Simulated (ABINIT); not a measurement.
# AlAs (F-43m): G0W0 with ABINIT, start to end

Wanted: ground state, empty states, screening and self-energy for AlAs (F-43m).

Main program and level: ABINIT 10.8.3; LDA and many-body steps on it, plane waves.

**What was measured.**

- Gap 3.018 eV: lowest direct gap at Gamma; earlier measurement quoted from literature, technique not stated; 300 K; bulk crystal (pure AlAs, literature value used as model input) (quoted in “Simultaneous Measurement of Mid-Infrared Refractive Indices in Thin-Film Heterostructures: Methodology and Results for GaAs/AlGaAs”, 2023, arxiv:2301.08293).

### Step 1. Starting point

The structure is cubic, space group F-43m (No. 216). Conventional cell: a = 5.661 Å, b = 5.661 Å, c = 5.661 Å, α = 90.00°, β = 90.00°, γ = 90.00°. Nearest to Al lie 4 As at 2.45 Å. As has 4 Al at 2.45 Å nearest. Farther neighbours are not listed.

The cell and positions come from the Crystallography Open Database and are kept as given unless a step says otherwise.

### Step 2. Ground state

This step: ABINIT 10.8.3; DFT, LDA, plane waves, norm-conserving pseudopotentials.

The ground-state density comes first.

run.abi

```
acell 3*1.0 Angstrom
rprim 
  0.000000000000 2.830400000000 2.830400000000
  2.830400000000 0.000000000000 2.830400000000
  2.830400000000 2.830400000000 -0.000000000000
ntypat 2
znucl 13 33
natom 2
typat 1 2
xred 
  0.000000000000 0.000000000000 0.000000000000
  0.250000000000 0.250000000000 0.250000000000
pp_dirpath "pseudos"
pseudos "Al.upf, As.upf"
ecut 34
ngkpt 6 6 6
nshiftk 1
shiftk 0 0 0
kptopt 1
chksymbreak 0
nband 14
occopt 1
tolvrs 1e-10
nstep 60
prtwf 0
optforces 0
optstress 0
indata_prefix "in"
outdata_prefix "out"
tmpdata_prefix "tmp"
```

Launch:

```console
$ OMP_NUM_THREADS=1 mpirun -n 4 abinit run.abi > log
```

Numbers of over 12 decimals in the logs are rounded to 6 here.

The program printed:

```text
.Version 10.8.3 of ABINIT. v10.8.2 released Aug 2026.

 Symmetries : space group F-4 3 m (#216); Bravais cF (face-center cubic)
================================================================================
 Values of the parameters that define the memory need of the present run
     intxc =       0    ionmov =       0      iscf =       7    lmnmax =       6
     lnmax =       6     mgfft =      40  mpssoang =       3    mqgrid =    3001
     natom =       2  nloc_mem =       1    nspden =       1   nspinor =       1
    nsppol =       1      nsym =      24    n1xccc =    2501    ntypat =       2
    occopt =       1   xclevel =       1
-    mband =          14        mffmem =           1         mkmem =           4
       mpw =        2909          nfft =       64000          nkpt =          16
================================================================================
  Rough estimation (10% accuracy) of disk space for files :
================================================================================

--------------------------------------------------------------------------------
------------- Echo of variables that govern the present computation ------------
--------------------------------------------------------------------------------
 -outvars: echo values of preprocessed input variables --------
            acell      1.8897261259E+00  1.8897261259E+00  1.8897261259E+00 Bohr

      chksymbreak           0
             ecut      3.40000000E+01 Hartree
-          fftalg         312

              ixc       -1012
              kpt      0.00000000E+00  0.00000000E+00  0.00000000E+00
                       1.66666667E-01  0.00000000E+00  0.00000000E+00
                       3.33333333E-01  0.00000000E+00  0.00000000E+00
                       5.00000000E-01  0.00000000E+00  0.00000000E+00
                       1.66666667E-01  1.66666667E-01  0.00000000E+00
                       3.33333333E-01  1.66666667E-01  0.00000000E+00
                       5.00000000E-01  1.66666667E-01  0.00000000E+00
                      -3.33333333E-01  1.66666667E-01  0.00000000E+00
                      -1.66666667E-01  1.66666667E-01  0.00000000E+00
   [... 5 further rows ...]
                      -3.33333333E-01  3.33333333E-01  1.66666667E-01
                      -3.33333333E-01  5.00000000E-01  1.66666667E-01
         kptrlatt        6    0    0      0    6    0      0    0    6
          kptrlen      4.53850618E+01
P           mkmem           4
            natom           2
            nband          14
            ngfft          40      40      40
             nkpt          16
            nstep          60
             nsym          24
           ntypat           2
              occ      2.000000  2.000000  2.000000  2.000000  2.000000  2.000000
                       2.000000  2.000000  2.000000  0.000000  0.000000  0.000000
                       0.000000  0.000000
        optforces           0
        optstress           0
            prtwf           0
            rprim      0.0000000000E+00  2.8304000000E+00  2.8304000000E+00
[...]
spgroup         216

           tolvrs      1.00000000E-10

             xred      0.0000000000E+00  0.0000000000E+00  0.0000000000E+00
[...]
znucl       13.00000   33.00000

================================================================================

 chkinp: Checking input parameters for consistency.

================================================================================
== DATASET  1 ==================================================================
-   mpi_nproc: 4, omp_nthreads: 1 (-1 if OMP is not activated)

--- !DatasetInfo
iteration_state: {dtset: 1, }
dimensions: {natom: 2, nkpt: 16, mband: 14, nsppol: 1, nspinor: 1, nspden: 1, mpw: 2909, }
cutoff_energies: {ecut:  34.0, pawecutdg:  -1.0, }
electrons: {nelect:   1.80000000E+01, charge:   0.00000000E+00, occopt:   1.00000000E+00, tsmear:   1.00000000E-02, }

 Real(R)+Recip(G) space primitive vectors, cartesian coordinates (Bohr,Bohr^-1):
 R(1)=  0.0000000  5.3486808  5.3486808  G(1)= -0.0934810  0.0934810  0.0934810
 R(2)=  5.3486808  0.0000000  5.3486808  G(2)=  0.0934810 -0.0934810  0.0934810
 R(3)=  5.3486808  5.3486808  0.0000000  G(3)=  0.0934810  0.0934810 -0.0934810
 Unit cell volume ucvol=  3.0603426E+02 bohr^3
 Angles (23,13,12)=  6.00000000E+01  6.00000000E+01  6.00000000E+01 degrees

 getcut: wavevector=  0.0000  0.0000  0.0000  ngfft=  40  40  40
         ecut(hartree)=     34.000   => boxcut(ratio)=   2.01462

--- Pseudopotential description ------------------------------------------------
- Al Generated using ONCVPSP code by D. R. Hamann
- 13.00000   3.00000  180309                  znucl, zion, pspdat
12 -1012 2 -1 1854                            pspcod,pspxc,lmax,lloc,mmax
     nproj     2     2     2
  pspatm : epsatm=    0.57439143
         --- l  ekb(1:nproj) -->
[...]
pspatm: atomic psp has been read  and splines computed

- As Generated using ONCVPSP code by D. R. Hamann
- 33.00000  15.00000  180309                  znucl, zion, pspdat
12 -1012 2 -1 1326                            pspcod,pspxc,lmax,lloc,mmax
     nproj     2     2     2
  pspatm : epsatm=   28.05037194
         --- l  ekb(1:nproj) -->
[...]
2   -9.901684   -4.018623
 pspatm: atomic psp has been read  and splines computed

   5.15245741E+02                                ecore*ucvol(ha*bohr**3)
--------------------------------------------------------------------------------

_setup2: Arith. and geom. avg. npw (full set) are    2900.005    2899.988

================================================================================

--- !BeginCycle
iteration_state: {dtset: 1, }
solver: {iscf: 7, nstep: 60, nline: 4, wfoptalg: 0, }
tolerances: {tolvrs: 1.00E-10, }

     iter   Etot(hartree)      deltaE(h)  residm     vres2
 ETOT  1  -107.46170568116    -1.075E+02 1.423E+00 2.177E+01
 ETOT  2  -108.35627685261    -8.946E-01 5.245E-02 3.720E+01
 ETOT  3  -108.36269989926    -6.423E-03 8.683E-03 6.991E+00
 ETOT  4  -108.36414795227    -1.448E-03 4.280E-03 2.029E-02
 ETOT  5  -108.36415183941    -3.887E-06 3.374E-03 2.601E-03
 ETOT  6  -108.36415220582    -3.664E-07 1.154E-03 6.093E-04
 ETOT  7  -108.36415231861    -1.128E-07 1.252E-03 8.411E-06
 ETOT  8  -108.36415232017    -1.560E-09 2.823E-04 3.489E-08
 ETOT  9  -108.36415232018    -1.322E-11 2.588E-04 1.782E-10
 ETOT 10  -108.36415232018     1.847E-12 5.482E-05 4.197E-13

 At SCF step   10       vres2   =  4.20E-13 < tolvrs=  1.00E-10 =>converged.

--- !ResultsGS
iteration_state: {dtset: 1, }
comment   : Summary of ground state results
lattice_vectors:
- [  0.0000000,   5.3486808,   5.3486808, ]
- [  5.3486808,   0.0000000,   5.3486808, ]
- [  5.3486808,   5.3486808,  -0.0000000, ]
lattice_lengths: [   7.56418,    7.56418,    7.56418, ]
lattice_angles: [ 60.000,  60.000,  60.000, ] # degrees, (23, 13, 12)
lattice_volume:   3.0603426E+02
convergence: {deltae:  1.847E-12, res2:  4.197E-13, residm:  5.482E-05, diffor:  0.000E+00, }
etotal    :  -1.08364152E+02
entropy   :   0.00000000E+00
fermie    :   1.36295806E-01
cartesian_stress_tensor: null
pressure_GPa: null
xred      :
- [  0.0000E+00,   0.0000E+00,   0.0000E+00, Al]
- [  2.5000E-01,   2.5000E-01,   2.5000E-01, As]
cartesian_forces: null
force_length_stats: {min: null, max: null, mean: null, }

 Integrated electronic density in atomic spheres:
 ------------------------------------------------
 Atom  Sphere_radius  Integrated_density
    1        2.00000          0.89766213
    2        2.00000         12.43672547
================================================================================

 ----iterations are completed or convergence reached----

 Mean square residual over all n,k,spin=   37.836E-08; max=  54.819E-06
 reduced coordinates (array xred) for    2 atoms
       0.000000000000      0.000000000000      0.000000000000
       0.250000000000      0.250000000000      0.250000000000
 rms dE/dt=  0.0000E+00; max dE/dt=  0.0000E+00; dE/dt below (all hartree)
    1       0.000000000000      0.000000000000      0.000000000000
    2       0.000000000000      0.000000000000      0.000000000000

 cartesian coordinates (angstrom) at end:
    1      0.000000     0.000000     0.000000
    2      1.415200     1.415200     1.415200
 length scales=  1.889726125908  1.889726125908  1.889726125908 bohr
              =  1.000000000000  1.000000000000  1.000000000000 angstroms
 prteigrs : about to open file out_EIG
 Fermi (or HOMO) energy (hartree) =   0.13630   Average Vxc (hartree)=  -0.35131
 Eigenvalues (hartree) for nkpt=  16  k points:
 kpt#   1, nband= 14, wtk=  0.00463, kpt=  0.0000  0.0000  0.0000 (reduced coord)
  -1.13540   -1.13540   -1.13540   -1.13497   -1.13497   -0.30167    0.13630    0.13630
   0.13630    0.20372    0.29299    0.29299    0.29299    0.45382
 prteigrs : prtvol=0 or 1, do not print more k-points.

--- !EnergyTerms
iteration_state     : {dtset: 1, }
comment             : Components of total free energy in Hartree
kinetic             :  7.68045995159480E+01
hartree             :  3.74650109435325E+01
xc                  : -2.44878598187595E+01
Ewald energy        : -5.35193629854688E+01
psp_core            :  1.68362112340725E+00
local_psp           : -9.59838251924777E+01
non_local_psp       : -5.03263359063583E+01
total_energy        : -1.08364152320177E+02
total_energy_eV     : -2.94873880400264E+03
band_energy         : -1.16408671593744E+01

== END DATASET(S) ==============================================================
================================================================================

 -outvars: echo values of variables after computation  --------
           etotal     -1.0836415232E+02
            nband          14
             nkpt          16
          spgroup         216
 [... the other variables as echoed above ...]

 Calculation completed.
```

The job ended after 12 s (4 MPI ranks of Arm Neoverse N1, shared host; peak memory 0.28 GiB; 49 s of CPU time).

This step gave:

```
total energy               : -2948.7388 eV
gap                        : 1.351 eV
k of the valence top       : 0, 0, 0
k of the conduction bottom : 0.5, 0.5, 0
least direct gap           : 1.835 eV
```

The gap is indirect, with the least direct gap 0.48 eV higher.

(Continued in part 2 of 3.)

[Paths, hosts, dates, memory and timing lines, banners, echoed tables and standing remarks are left out of the program output.]

[Logs are printed without paths, hosts, clocks, repeated set-up lines and the standing remarks that a program may print on its own settings, such as how far it seeks lower states.]

[Runs of the session that timed out or met a known fault of the program may be left out.]

[Hosts, paths, dates, database ids (printed as entryN), source tags and the programs' standing remarks are cut or masked in the printed files.]

[G0W0 gaps are taken among the corrected bands and points alone; a level outside them can change the order at an edge.]

[Where the unnamed code stands beside ABINIT at settings called matched, ABINIT's density can come from a denser mesh and the files from another edition; pairs whose starting gaps differed by over 0.03 eV were left out, so agreement reads better than it is.]
